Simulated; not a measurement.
# SnS (Pnma): given cell or relaxed cell?

Aim: gaps of SnS (Pnma) at the database cell and after a full relaxation.

Calculated with an electronic-structure code; PBE, HSE06 and G0W0, plane waves, PAW.

**Experimental background.**

- Gap 1.16 eV: fundamental indirect gap E0 (VBM on Gamma-X to CBM on Gamma-Y); x-polarised optical absorption, Tauc plot; 20 K; bulk crystal (exfoliated Bridgman single crystal, intrinsic p-type) (“Linear dichroism of the optical properties of SnS and SnSe van der Waals crystals”, 2024, arxiv:2409.17412).

- Gap 1.29 eV: direct gap from Tauc plot, p-type film, Tsub 333 C; UV-Vis-IR transmittance, Tauc plot; film (RF-sputtered Cl-containing p-type film without S plasma, 190 nm) on SiO2 glass (“n-type electrical conduction in SnS thin films”, 2021, arxiv:2107.05280).

- Gap 1.07 eV: experimental band gap of bulk SnS, quoted; ceramic (bulk SnS from earlier work) (quoted in “Enhanced Thermoelectric Performance of Tin(II) Sulfide Thin Films Prepared by Aerosol Assisted Chemical Vapor Deposition”, 2023, pmc:10131136).

- Gap 1.3 eV: optical gap for polarisation along zigzag (a) direction, approximate; spectroscopic ellipsometry; 300 K; bulk crystal (single crystal, temperature-gradient growth) (“Anisotropic Behavior of Excitons in Single Crystal alpha-SnS”, 2020, arxiv:2007.03449).

- Gap 1.05 eV: indirect optical gap; diffuse reflectance UV-Vis spectroscopy; ceramic (sintered textured pellet) (“Topotactic anion-exchange in thermoelectric nanostructured layered tin chalcogenides with reduced selenium content”, 2018, pmc:5939836).

This is a selection; 5 further reports are not listed.

### Step 1. The starting structure

The structure is orthorhombic, space group Pnma (No. 62). Conventional cell: a = 11.200 Å, b = 3.987 Å, c = 4.334 Å, α = 90.00°, β = 90.00°, γ = 90.00°. Sn has 3 S at 2.63 to 2.67 Å nearest. Nearest to S lie 3 Sn at 2.63 to 2.67 Å. Farther neighbours and most contacts between anions are not listed.

The cell and positions come from the Crystallography Open Database and are kept as given unless a step says otherwise. The default PAW set here is soft_2. Its files were made with PBE.

### Step 2. PBE bands at the given cell

The cheap functional maps the bands first; the places of the edges decide which points the dearer methods must see.

This step: DFT, PBE, plane waves, PAW.

Contents of input.yaml:

```yaml
crystal:
  lattice:
    - [11.2, 0.0, 0.0]
    - [0.0, 3.987, 0.0]
    - [0.0, 0.0, 4.334]
  atoms:
    - { symbol: Sn, position: [0.1194, 0.25, 0.1198] }
    - { symbol: Sn, position: [0.3806, 0.75, 0.6198] }
    - { symbol: Sn, position: [0.6194, 0.25, 0.3802] }
    - { symbol: Sn, position: [0.8806, 0.75, 0.8802] }
    - { symbol: S, position: [0.8508, 0.25, 0.4793] }
    - { symbol: S, position: [0.6492, 0.75, 0.9793] }
    - { symbol: S, position: [0.3508, 0.25, 0.0207] }
    - { symbol: S, position: [0.1492, 0.75, 0.5207] }
kpoints:
  mp_grid: { grid: [2, 6, 6] }
  band_path:
    path:
      - [[0.0, 0.0, 0.0], [0.5, 0.0, 0.0], [0.5, 0.5, 0.0], [0.0, 0.5, 0.0], [0.0, 0.0, 0.0], [0.0, 0.0, 0.5], [0.5, 0.0, 0.5], [0.5, 0.5, 0.5], [0.0, 0.5, 0.5], [0.0, 0.0, 0.5]]
      - [[0.5, 0.0, 0.0], [0.5, 0.0, 0.5]]
      - [[0.0, 0.5, 0.0], [0.0, 0.5, 0.5]]
      - [[0.5, 0.5, 0.0], [0.5, 0.5, 0.5]]
    npoints: 10
hamiltonian:
  xc: pbe
scf:
  occupations: { method: fermi_dirac, width: 0.02 }
  n_extra_bands: 6
output:
  eigenvalues: true
  write_density: true
  write_potential: true
  elf: true
  volumetric_format: npy
```

Started as:

```sh
> dft run input.yaml --threads 3 --pin off --max-ram 92160MiB --backend cuda --events-out ev --progress --plain --runs-dir out --devices 1 --max-vram 13GiB
```

Numbers of over 12 decimals in the logs are rounded to 6 here.

Output:

```text
scf.n_extra_bands = 6 over 40 filled bands (N_el = 80.0): the run solves 46 bands
GPUs: using 1 of 1 available (devices: 1).
Engine: dft, x86_64-unknown-linux-gnu
Pseudopotentials: kind: paw
Pseudopotential: Sn, paw, valence charge 14, recommended cutoff 420 eV (normal), Sn.paw
Pseudopotential: S, paw, valence charge 6, recommended cutoff 420 eV (normal), S.paw
Functional definition: PBE
  parameter kappa = 0.804
  parameter beta = 0.066725
  exchange = pbe_x(kappa = kappa, mu = beta*pi^2/3)
  correlation = pbe_c(beta = beta)
device memory: the entry about to start is reckoned to put 3.2 GiB on a device that reports 43.6 GiB free (of which the cap on the GPU budget leaves the run 13.0 GiB)
GPU FFT provider: cuFFT
GPU libraries: cuBLAS 13.8.2, cuFFT 12.4.0, cuSOLVER 12.3.4
Crystal: 8 atoms, lattice volume = 193.532 Å³
Basis set: ecut = 420 eV, 3783 PW (Γ)
Bands: 46, of which v1, the nominal top of the filled ones, is band 40 counted from 1 (39 counted from 0)
Symmetry: 8 space group operations
Space group: Pnma (ITA 62), of the structure as read, at distance tolerance 5.8e-5 Å
k-points: 32 of 72
Non-local potential: Sn, projectors of the file, l = 0: 2, l = 1: 2, l = 2: 2, l = 3: 2
Non-local potential: S, projectors of the file, l = 0: 2, l = 1: 2, l = 2: 2
PAW form: soft (Blöchl's): semilocal exchange-correlation on the pseudo side does not see the compensation charge
PAW one-centre angular grid: Sn, 590 points (default); XC on 64 Gauss nodes
PAW one-centre angular grid: S, 110 points (default); XC on 64 Gauss nodes
Initial density: superposition of atomic densities (neutral atoms: chi_scale 0, normalization atom), corrected by the library's trained network
Initial wavefunctions: pseudopotential atomic-orbital guess
GPU buffer pool allocated for 60750 grid points (all kernels)
GPU transforms: local potential and band sums: pruned to the plane-wave sphere, on 75×27×30
Functional: x = pbe(κ = 0.804, μ = 0.219515), c = pbe(β = 0.066725)
SCF iter   1: F=—  HF=-27708.662742 eV  |F-HF|=—  |Δ(HF+E_count)|=         —  Δρ=1.59e-3  dr2=7.12e-3  ethr=1.77e-3  ⟨swp⟩=8.0  Hψ=6262  notcnv=0
preconditioner: auto → Resta (q_TF=auto, 2.355 Å⁻¹)  ε∞=3.2  [insulator: Δε(μ)=0.835 eV  Ē_g=15.927 eV  σ=0.020 eV  W_gap=1.00  n_scr=48 (ndim 8)  ℏωp=23.9 eV  f_vac=0.000  D(μ)=0.00/eV (n_scr^D=0)  ε∞_Penn≈3.2]
SCF iter   2: F=—  HF=-27708.659161 eV  |F-HF|=—  |Δ(HF+E_count)|=   3.58e-3  Δρ=7.11e-4  dr2=7.38e-4  ethr=8.90e-6  ⟨swp⟩=2.8  Hψ=3235  notcnv=0  defer=32
SCF iter   3: F=—  HF=-27708.659640 eV  |F-HF|=—  |Δ(HF+E_count)|=   4.79e-4  Δρ=3.39e-4  dr2=1.51e-4  ethr=9.23e-7  ⟨swp⟩=2.0  Hψ=2648  notcnv=0  defer=32
SCF iter   4: F=—  HF=-27708.659957 eV  |F-HF|=—  |Δ(HF+E_count)|=   3.17e-4  Δρ=7.98e-5  dr2=9.84e-6  ethr=1.89e-7  ⟨swp⟩=2.0  Hψ=1952  notcnv=0  defer=32
SCF iter   5: F=—  HF=-27708.659928 eV  |F-HF|=—  |Δ(HF+E_count)|=   2.90e-5  Δρ=1.25e-5  dr2=2.66e-7  ethr=1.23e-8  ⟨swp⟩=3.0  Hψ=2720  notcnv=0  defer=32
SCF iter   6: F=-27708.659928 eV  HF=-27708.659928 eV  |F-HF|=1.93e-8  |Δ(HF+E_count)|=   2.07e-7  Δρ=4.07e-6  dr2=2.60e-8  ethr=1.25e-10  ⟨swp⟩=7.9  Hψ=4607  notcnv=0
SCF 1 converged in 6 iterations: F = -27708.659928 eV  dr2 = 2.60e-8
[...]
device memory: the entry about to start is reckoned to put 2.9 GiB on a device that reports 54.0 GiB free (of which the cap on the GPU budget leaves the run 13.0 GiB)
NSCF: frozen V_eff on 124 k-points
SCF converged after 6 iterations
Free energy (F): -27708.659928 eV
Harris-Foulkes:  -27708.659928 eV  (|F-HF|=1.93e-8)
Internal energy: -27708.659928 eV  (E = F + TS)
E sigma→0 (E₀):  -27708.659928 eV
Fermi energy:    8.656579 eV
--- Per-component energies (eV) ---
  E_band       = -404.401759
  E_kinetic    = 1169.336215
  E_local      = -4299.851483  (includes V_loc(G=0)·N_el)
  E_nonlocal   = -16.180061
  E_hartree    = 2451.399988
  E_xc         = -1921.448271
  E_vxc        = -736.194805  (∫ρ·V_xc dr)
  E_paw        = -18936.445670  (= ΣΔE_a)
  E_vpaw       = -1424.312041  (= ΣTr[D̂ρ^β])
  E_aug_tail   = 0.000005  (compensation charges beyond the density's cutoff)
  E_ewald      = -6155.470652
  E_smearing   = -0.000000  (= −TS)
  E_closure    = -0.000000  (closes the sum)
  Σ components = -27708.659928   (vs F -27708.659928, Δ=0.00e0)
--- Band table (eV; the first three rows and the last of 32) ---
  k-point 0: bands = [... 36 lower, 6.3707, 7.0901, 7.4852, 7.7476, 9.2228, 11.2099, 11.2556, 11.3259, ... 2 higher]
  k-point 1: bands = [... 36 lower, 6.5281, 7.1666, 7.6078, 7.7486, 9.3977, 10.3822, 11.3090, 11.3590, ... 2 higher]
  k-point 2: bands = [... 36 lower, 6.8623, 7.7240, 7.7466, 8.1754, 9.4699, 10.0906, 10.1473, 10.5241, ... 2 higher]
  k-point 31: bands = [... 36 lower, 6.6244, 6.6244, 6.6244, 6.6244, 10.9280, 10.9280, 10.9280, 10.9280, ... 2 higher]
```

Wall time 13 s (1 × NVIDIA H100 80GB HBM3 (shared by 6 runs) with 3 threads of AMD EPYC 7R13 (Zen 3), shared host); peak memory 1 GiB; 6.2 s of CPU time.

Reading the cycles: dr2 is the Hartree energy of the density residual (eV), the measure of convergence; HF is the Harris–Foulkes estimate of the energy, which meets the free energy F at convergence.

Numbers from this step:

- filled bands: 40
- gap: 0.7719 eV
- valence top at: k = (0.000, 0.000, 0.450)
- conduction bottom at: k = (0.000, 0.333, 0.000)
- least direct gap: 0.9329 eV

The gap is indirect, with the least direct gap 0.16 eV higher.

### Step 3. The relaxed cell

Cell and ions were relaxed with PBE-D3(BJ); that run is not shown. It left this cell:

It takes space group Pnma (No. 62, orthorhombic). The conventional cell has a = 11.192 Å, b = 4.003 Å, c = 4.256 Å, α = 90.00°, β = 90.00°, γ = 90.00°. Nearest to Sn lie 5 S at 2.64 to 3.22 Å. S has 5 Sn at 2.64 to 3.22 Å nearest. Farther neighbours and most contacts between anions are not listed.

### Step 4. PBE at the relaxed cell

The cell differs from the one that the last finished run ended in (b 3.987 → 4.003 Å, c 4.334 → 4.256 Å; other edges change by under 0.2 %).

input.yaml, the sections that differ from step 2:

```yaml
crystal:
  lattice:
    - [11.1921235084, 0.0, 0.0]
    - [0.0, 4.0034111601, 0.0]
    - [0.0, 0.0, 4.2556741565]
  atoms:
    - { symbol: Sn, position: [0.1188037912, 0.25, 0.1094743768] }
    - { symbol: Sn, position: [0.3811962088, 0.75, 0.6094743768] }
    - { symbol: Sn, position: [0.6188037912, 0.25, 0.3905256232] }
    - { symbol: Sn, position: [0.8811962088, 0.75, 0.8905256232] }
    - { symbol: S, position: [0.8521855501, 0.25, 0.4775288023] }
    - { symbol: S, position: [0.6478144499, 0.75, 0.9775288023] }
    - { symbol: S, position: [0.3521855501, 0.25, 0.0224711977] }
    - { symbol: S, position: [0.1478144499, 0.75, 0.5224711977] }
output:
  eigenvalues: true
# kpoints, hamiltonian, scf: as in step 2
```

Output:

```text
[...]
GPUs: using 1 of 1 available (devices: 1).
[...]
GPU FFT provider: cuFFT
GPU libraries: cuBLAS 13.8.2, cuFFT 12.4.0, cuSOLVER 12.3.4
Crystal: 8 atoms, lattice volume = 190.683 Å³
Basis set: ecut = 420 eV, 3735 PW (Γ)
Bands: 46, of which v1, the nominal top of the filled ones, is band 40 counted from 1 (39 counted from 0)
[... 1 set-up line as in the run before ...]
[...]
k-points: 32 of 72
[...]
--- Band table (eV; the first three rows and the last of 32) ---
  k-point 0: bands = [... 36 lower, 6.5396, 7.1800, 7.7166, 7.8755, 9.2966, 11.5509, 11.5885, 11.6500, ... 2 higher]
  k-point 1: bands = [... 36 lower, 6.7292, 7.4150, 7.7473, 7.8867, 9.4662, 10.6367, 11.5153, 11.6622, ... 2 higher]
  k-point 2: bands = [... 36 lower, 7.1021, 7.8667, 8.0082, 8.4069, 9.6076, 10.1827, 10.3289, 10.5538, ... 2 higher]
  k-point 31: bands = [... 36 lower, 6.7586, 6.7586, 6.7586, 6.7586, 11.0936, 11.0936, 11.0936, 11.0936, ... 2 higher]
[key lines of the parts left out:]
SCF converged after 6 iterations
Free energy (F): -27708.631109 eV
Fermi energy:    8.858356 eV
```

The job ended after 15 s (1 × NVIDIA H100 80GB HBM3 (shared by 6 runs) with 3 threads; peak memory 0.96 GiB).

Numbers from this step:

| Quantity | Value |
| --- | --- |
| gap | 0.6936 eV |
| valence top at | k = (0.000, 0.000, 0.450) |
| conduction bottom at | k = (0.000, 0.333, 0.000) |
| least direct gap | 0.8186 eV |

The gap is indirect, with the least direct gap 0.13 eV higher.

### Step 5. HSE06 at the relaxed cell

HSE06 mixes in a quarter of exact exchange at short range. Exchange couples all pairs of k points, which makes a full band path dear, so levels are read on the mesh and at chosen points.

This step: DFT, HSE06, plane waves, PAW.

input.yaml, the sections that differ from step 4:

```yaml
kpoints:
  mp_grid: { grid: [2, 4, 4] }
  band_path:
    path:
      - [0.0, 0.0, 0.0]
      - [0.5, 0.0, 0.0]
      - [0.5, 0.5, 0.0]
      - [0.0, 0.5, 0.0]
      - [0.0, 0.0, 0.5]
      - [0.5, 0.0, 0.5]
      - [0.5, 0.5, 0.5]
      - [0.0, 0.5, 0.5]
      - [0.0, 0.0, 0.45]
      - [0.0, 0.3333333333, 0.0]
      - [0.0, 0.3, 0.0]
    npoints: 1
hamiltonian:
  xc: hse06
scf:
  occupations: { method: fixed }
  n_extra_bands: 6
# crystal, output: as in step 4
```

Output:

```text
[...]
GPUs: using 1 of 1 available (devices: 1).
[...]
davidson cushion auto → on  (no smearing: the cushion is to keep the highest requested band from converging to the state above it; pin scf.eigensolver.cushion to override)
[...]
GPU FFT provider: cuFFT
GPU libraries: cuBLAS 13.8.2, cuFFT 12.4.0, cuSOLVER 12.3.4
Crystal: 8 atoms, lattice volume = 190.683 Å³
Basis set: ecut = 420 eV, 3735 PW (Γ)
[...]
Fermi energy:    8.273096 eV
[...]
--- Band table (eV; the first three rows and the last of 18) ---
  k-point 0: bands = [... 36 lower, 5.9023, 6.7386, 7.2370, 7.4662, 9.4731, 11.8279, 11.8889, 12.0210, ... 2 higher]
  k-point 1: bands = [... 36 lower, 6.6830, 6.9489, 7.4862, 7.8892, 9.9946, 10.2015, 11.2707, 11.3108, ... 2 higher]
  k-point 2: bands = [... 36 lower, 7.1746, 7.1746, 8.2355, 8.2355, 10.1721, 10.1721, 10.6185, 10.6185, ... 2 higher]
  k-point 17: bands = [... 36 lower, 6.1891, 6.1891, 6.1891, 6.1891, 11.3757, 11.3757, 11.3757, 11.3757, ... 2 higher]
[key lines of the parts left out:]
Free energy (F): -27726.986625 eV
```

Run time: 49 s. Hardware: 1 × NVIDIA H100 80GB HBM3 (shared by 6 runs) with 3 threads; peak memory 1.5 GiB; 61 s of CPU time.

Numbers from this step:

- gap: 1.032 eV
- valence top at: k = (0.000, 0.000, 0.450)
- conduction bottom at: k = (0.000, 0.333, 0.000)
- least direct gap: 1.254 eV

The gap stands +0.34 eV against PBE.

### Step 6. G0W0 at the relaxed cell

G0W0 replaces the xc potential by the self-energy, built once from these orbitals. Only a window of levels is corrected, while the sums run over the empty bands that the input names.

This step: G0W0 on PBE, plane waves, PAW.

input.yaml: that of step 5 with these lines changed.

```diff
@@ -16,22 +16,11 @@
   mp_grid: { grid: [2, 4, 4] }
-  band_path:
-    path:
-      - [0.0, 0.0, 0.0]
-      - [0.5, 0.0, 0.0]
-      - [0.5, 0.5, 0.0]
-      - [0.0, 0.5, 0.0]
-      - [0.0, 0.0, 0.5]
-      - [0.5, 0.0, 0.5]
-      - [0.5, 0.5, 0.5]
-      - [0.0, 0.5, 0.5]
-      - [0.0, 0.0, 0.45]
-      - [0.0, 0.3333333333, 0.0]
-      - [0.0, 0.3, 0.0]
-    npoints: 1
 hamiltonian:
-  xc: hse06
+  xc: pbe
 scf:
   occupations: { method: fixed }
-  n_extra_bands: 6
-output:
-  eigenvalues: true
+gw:
+  n_empty_bands: 485
+  ecut_chi: 108
+  qp_bands: [v2, c2]
+  qp_kpoints: band_edges
+  screening: { model: contour_deformation }
```

Output:

```text
GPUs: using 1 of 1 available (devices: 1).
[...]
GPU FFT provider: cuFFT
GPU libraries: cuBLAS 13.8.2, cuFFT 12.4.0, cuSOLVER 12.3.4
Crystal: 8 atoms, lattice volume = 190.683 Å³
Basis set: ecut = 420 eV, 3735 PW (Γ)
Bands: 48, of which v1, the nominal top of the filled ones, is band 40 counted from 1 (39 counted from 0)
[... 1 set-up line as in the run before ...]
[...]
k-points: 18 of 32
[...]
1    42      9.9851    -8.7904    -3.5314   -12.3593  0.7720    10.0227    10.0227  root
[...]
15    39      7.4970   -15.4599     1.0768   -14.0251  0.7481     7.1364     7.1390  root
    15    40      7.4970   -15.4599     1.0768   -14.0251  0.7481     7.1364     7.1390  root
    15    41     10.1346    -9.5672    -3.5240   -13.1631  0.7656    10.2066    10.2065  root
    15    42     10.1346    -9.5672    -3.5240   -13.1631  0.7656    10.2066    10.2065  root
[key lines of the parts left out:]
SCF converged after 6 iterations
Free energy (F): -27708.672243 eV
Fermi energy:    8.466259 eV
```

It took 31 s on 1 × NVIDIA H100 80GB HBM3 (shared by 6 runs) with 3 threads; peak memory 2.4 GiB.

Numbers from this step:

```yaml
bands_summed: 525
rpa_eps_infinity_on_this_mesh_eigenvalues: 13.42, 14.57, 18.95
plane_waves_in_the_screening_matrix: 491
g0w0_gap_on_the_mesh: 1.097 eV
k_of_the_valence_top: -0.5, 0, -0.5
k_of_the_conduction_bottom: 0, 0, 0
starting_gap_on_the_mesh: 0.8291 eV
least_direct_g0w0_gap_on_the_computed_points: 1.660 eV
```

The gap on the mesh goes from 0.83 eV to 1.10 eV, a correction of +0.27 eV. Between the two edge states, bare exchange in place of the xc potential would open the gap by 4.07 eV, and correlation takes back 3.80 eV. The start differs from the 0.69 eV found before because this mesh misses an edge.

### Step 7. G0W0 at the given cell

Contents of input.yaml:

```yaml
crystal:
  lattice:
    - [11.2, 0.0, 0.0]
    - [0.0, 3.987, 0.0]
    - [0.0, 0.0, 4.334]
  atoms:
    - { symbol: Sn, position: [0.1194, 0.25, 0.1198] }
    - { symbol: Sn, position: [0.3806, 0.75, 0.6198] }
    - { symbol: Sn, position: [0.6194, 0.25, 0.3802] }
    - { symbol: Sn, position: [0.8806, 0.75, 0.8802] }
    - { symbol: S, position: [0.8508, 0.25, 0.4793] }
    - { symbol: S, position: [0.6492, 0.75, 0.9793] }
    - { symbol: S, position: [0.3508, 0.25, 0.0207] }
    - { symbol: S, position: [0.1492, 0.75, 0.5207] }
kpoints:
  mp_grid: { grid: [2, 4, 4] }
hamiltonian:
  xc: pbe
scf:
  occupations: { method: fixed }
gw:
  n_empty_bands: 493
  ecut_chi: 108
  qp_bands: [v2, c2]
  qp_kpoints: band_edges
  screening: { model: contour_deformation }
```

Output:

```text
GPUs: using 1 of 1 available (devices: 1).
[...]
GPU FFT provider: cuFFT
GPU libraries: cuBLAS 13.8.2, cuFFT 12.4.0, cuSOLVER 12.3.4
Crystal: 8 atoms, lattice volume = 193.532 Å³
Basis set: ecut = 420 eV, 3783 PW (Γ)
Bands: 48, of which v1, the nominal top of the filled ones, is band 40 counted from 1 (39 counted from 0)
[... 1 set-up line as in the run before ...]
[...]
k-points: 18 of 32
[...]
1    42      9.7823    -8.7101    -3.5513   -12.3099  0.7735     9.8308     9.8308  root
[...]
15    39      7.1934   -15.4274     1.1363   -13.9044  0.7478     6.8038     6.8068  root
    15    40      7.1934   -15.4274     1.1363   -13.9044  0.7478     6.8038     6.8068  root
    15    41      9.9287    -9.4222    -3.5346   -13.0351  0.7666    10.0071    10.0070  root
    15    42      9.9287    -9.4222    -3.5346   -13.0351  0.7666    10.0071    10.0070  root
[key lines of the parts left out:]
SCF converged after 6 iterations
Free energy (F): -27708.694846 eV
Fermi energy:    8.232163 eV
```

Elapsed: 30 s, on 1 × NVIDIA H100 80GB HBM3 (shared by 6 runs) with 3 threads; peak memory 2.5 GiB; 48 s of CPU time.

Numbers from this step:

| Quantity | Value |
| --- | --- |
| bands summed | 533 |
| RPA ε∞ on this mesh (eigenvalues) | 12.52, 13.16, 17.38 |
| plane waves in the screening matrix | 491 |
| G0W0 gap on the mesh | 1.282 eV |
| k of the valence top | -0.5, 0, -0.5 |
| k of the conduction bottom | 0, 0, 0 |
| starting gap on the mesh | 0.9894 eV |
| least direct G0W0 gap on the computed points | 1.733 eV |

The gap on the mesh goes from 0.99 eV to 1.28 eV, a correction of +0.29 eV. Between the two edge states, bare exchange in place of the xc potential would open the gap by 4.16 eV, and correlation takes back 3.87 eV. The start differs from the 0.77 eV found before because this mesh misses an edge.

### Step 8. Together

G0W0 rows are gaps on the mesh, lowered by the amount that the mesh misses the start's edges, a rough step that assumes the same correction there.

```csv
level,given cell (eV),relaxed cell (eV),change (eV)
PBE,0.77,0.69,−0.08
HSE06,-,1.03,-
G0W0@PBE,1.06,0.96,−0.10
```

### Step 9. Outcome

| Property | Result |
| --- | --- |
| volume change | −1.5 % |
| PBE, given cell | 0.77 eV |
| PBE, relaxed cell | 0.69 eV |
| HSE06, relaxed cell | 1.03 eV |
| G0W0@PBE, relaxed cell | 0.96 eV |
| G0W0@PBE, given cell | 1.06 eV |
| known limits | not at the basis limit; no spin-orbit coupling; coarse k mesh |

**Reading.** Relaxation changes the volume by −1.5 % and the gap by −0.08 eV (PBE) and −0.10 eV (G0W0@PBE). Against experiment, by G0W0@PBE at the given cell: the gap of 1.06 eV lies −0.10 eV from the measured 1.16 eV (indirect, 20 K, 2024); the gap of 1.06 eV lies −0.01 eV from the measured 1.07 eV (kind not stated, quoted 2023); the gap of 1.06 eV lies +0.01 eV from the measured 1.05 eV (indirect, 2018). The calculation has static nuclei and no excitons; a measured gap holds zero-point and thermal motion, which mostly lowers it. Bands and cutoff are finite, so the gap is not at the basis limit. The miss can reach some tenths of an eV and take either sign; the mesh is an error of its own. The 2×4×4 mesh is coarse for this cell (its supercell is 16 Å along the shortest edge). The RPA ε∞ on it, from the PBE start, is 12.52, 13.16 and 17.38; such meshes misread the long-range screening, most where the gap is narrow. The many-body steps are scalar-relativistic: spin-orbit coupling is not in them.

[Paths, hosts, dates, memory and timing lines, banners, echoed tables and standing remarks are left out of the program output.]

[Logs are printed without paths, hosts, clocks, repeated set-up lines and the standing remarks that a program may print on its own settings, such as how far it seeks lower states.]

[Runs of the session that timed out or met a known fault of the program may be left out.]

[Cells called generated may have been cut or substituted from an entry of the Crystallography Open Database or the Materials Project.]

[Hosts, paths, dates, database ids (printed as entryN), source tags and the programs' standing remarks are cut or masked in the printed files.]
